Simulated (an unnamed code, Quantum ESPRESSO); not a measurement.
# HoIO (P4/nmm): what goes wrong in a phonon run

What do faulty inputs do to a phonon run on HoIO (P4/nmm)?

Program: Quantum ESPRESSO 7.5. Level of theory: DFT PBEsol, scalar-relativistic, plane waves, PseudoDojo norm-conserving, 4f in core pseudopotentials. Results are calculated unless marked as measured.

Report form: the programs' logs are mostly left out.

## (1) Set-up

The structure is tetragonal, space group P4/nmm (No. 129). Conventional cell: a = 3.854 Å, b = 3.854 Å, c = 9.229 Å, α = 90.00°, β = 90.00°, γ = 90.00°. Nearest to Ho lie 4 O at 2.21 Å and 5 I at 3.31 to 4.03 Å and 8 Ho at 3.47 to 3.85 Å. Nearest to I lie 5 Ho at 3.31 to 4.03 Å. O has 4 Ho at 2.21 Å nearest. Farther neighbours and most contacts between anions are not listed.

As a file:

```
CELL_PARAMETERS angstrom
3.85437 0.00000 0.00000
0.00000 3.85437 0.00000
0.00000 0.00000 9.22901
ATOMIC_POSITIONS crystal
Ho 0.50000 0.00000 0.88380
Ho 0.00000 0.50000 0.11620
I 0.50000 0.00000 0.32033
I 0.00000 0.50000 0.67967
O 0.50000 0.50000 0.00000
O 0.00000 0.00000 0.00000
```

## (2) Ground state

Perturbation theory inherits every error of the wavefunctions, so the threshold is set near the limit of the arithmetic. With a gap, occupations are fixed, which also allows the response to an electric field.

Contents of scf.in:

```
&control
   calculation = 'scf'
   prefix = 'x'
   outdir = './tmp'
   pseudo_dir = './pseudo'
   tprnfor = .true.
   tstress = .true.
/
&system
   ibrav = 6
   celldm(1) = 7.28370015
   celldm(3) = 2.39442767
   nat = 6
   ntyp = 3
   ecutwfc = 72.0
   input_dft = 'pbesol'
   occupations = 'fixed'
   nbnd = 26
/
&electrons
   conv_thr = 1.0d-12
   mixing_beta = 0.7
   electron_maxstep = 100
/
ATOMIC_SPECIES
 Ho    164.9303  Ho.upf
 I     126.9045  I.upf
 O      15.9990  O.upf
ATOMIC_POSITIONS crystal
 Ho     0.500000000   0.000000000   0.883803683
 Ho     0.000000000   0.500000000   0.116196317
 I      0.500000000   0.000000000   0.320333648
 I      0.000000000   0.500000000   0.679666352
 O      0.500000000   0.500000000   0.000000000
 O      0.000000000   0.000000000   0.000000000
K_POINTS automatic
 6 6 2 0 0 0
```

Started as:

```
$ OMP_NUM_THREADS=1 mpirun -n 8 pw.x -nk 8 -in scf.in > scf.out
```

It took 20 s on 8 MPI ranks of Arm Neoverse V2, shared host; 2.6 min of CPU time.

Numbers from this step:

```
volume per atom   : 22.85 Å³
pressure          : -0.09967 GPa
gap on the k-mesh : 3.354 eV
```

The cell stands at -0.100 GPa, close enough for phonons.

## (3) Zone-centre response

At q = 0 one unit cell holds all displacements; symmetry groups them into irreducible representations that are solved one by one. The response to a field gives ε∞ and the Born charges, which polar modes need.

Contents of ph.in:

```
phonons
&inputph
   prefix = 'x'
   outdir = './tmp'
   fildyn = 'g.dyn'
   tr2_ph = 1.0d-18
   epsil = .true.
/
0.000000000 0.000000000 0.000000000
```

Started as:

```
$ OMP_NUM_THREADS=1 mpirun -n 8 ph.x -nk 8 -in ph.in > ph.out
```

It took 14 min on 8 MPI ranks.

Numbers from this step:

```
miss of the charge sum rule                                       : 0.1168 e
largest acoustic frequency at the zone centre before the sum rule : -15.93 cm⁻¹
highest optical zone-centre mode (no LO-TO term)                  : 515.1 cm⁻¹
lowest optical zone-centre mode                                   : 52.52 cm⁻¹
mean high-frequency dielectric constant                           : 4.994
largest Born charge in size (third of the trace)                  : 3.865 e
```

Born charge (rows field, columns displacement), before the sum rule (e), principal values of the symmetric part by kind of site:

```tsv
atom	atoms with these values	low	middle	high	mean
Ho1	2	2.91	4.34	4.34	3.86
I3	2	-1.47	-1.47	-0.73	-1.22
O5	2	-2.93	-2.93	-2.19	-2.68
```

In full for O5:

```
-2.93  0.00  0.00
 0.00 -2.93  0.00
 0.00  0.00 -2.19
```

High-frequency dielectric tensor:

```
5.34 0.00 0.00
0.00 5.34 0.00
0.00 0.00 4.31
```

The acoustic modes at Γ come out as far as 15.9 cm⁻¹ from zero, where they should vanish, a sizeable error of basis and grid or of the response kernel of this functional; the Born charges miss their sum rule by 0.12 e, too much: mesh or cutoff is short for the field response.

## (4) Ground state: a cutoff far too low

A fault is put into the input on purpose.

Edit scf.in of step 2 so:

```diff
@@ -14,3 +14,3 @@
    ntyp = 3
-   ecutwfc = 72.0
+   ecutwfc = 10.0
    input_dft = 'pbesol'
@@ -20,5 +20,5 @@
 &electrons
-   conv_thr = 1.0d-12
+   conv_thr = 1.0d-10
    mixing_beta = 0.7
-   electron_maxstep = 100
+   electron_maxstep = 60
 /
```

Started as:

```
$ OMP_NUM_THREADS=1 mpirun -n 8 pw.x -nk 8 -in scf.in > scf.out
```

The job ended after 1.5 s (8 MPI ranks; 11 s of CPU time).

The run ended normally, but on settings that are not sound.

The fault: a cutoff far too low; the pressure is -102.4 GPa against -0.09967 GPa in the sound run.

The basis can't describe the potentials; the cutoff belongs at or above the value recommended for the files.

## (5) What came out

```
A cutoff far too low (pw.x) : ran to the end; the pressure is -102.4 GPa against -0.09967 GPa in the sound run
```

It runs on without an error for a cutoff far too low; there the results, not the exit status, have to be read.

[Host names and launcher messages were left out of these logs when they were recorded.]

[Logs are printed without paths, hosts, clocks, repeated set-up lines and the standing remarks that a program may print on its own settings, such as how far it seeks lower states.]

[Hosts, paths, dates, database ids (printed as entryN), source tags and the programs' standing remarks are cut or masked in the printed files.]
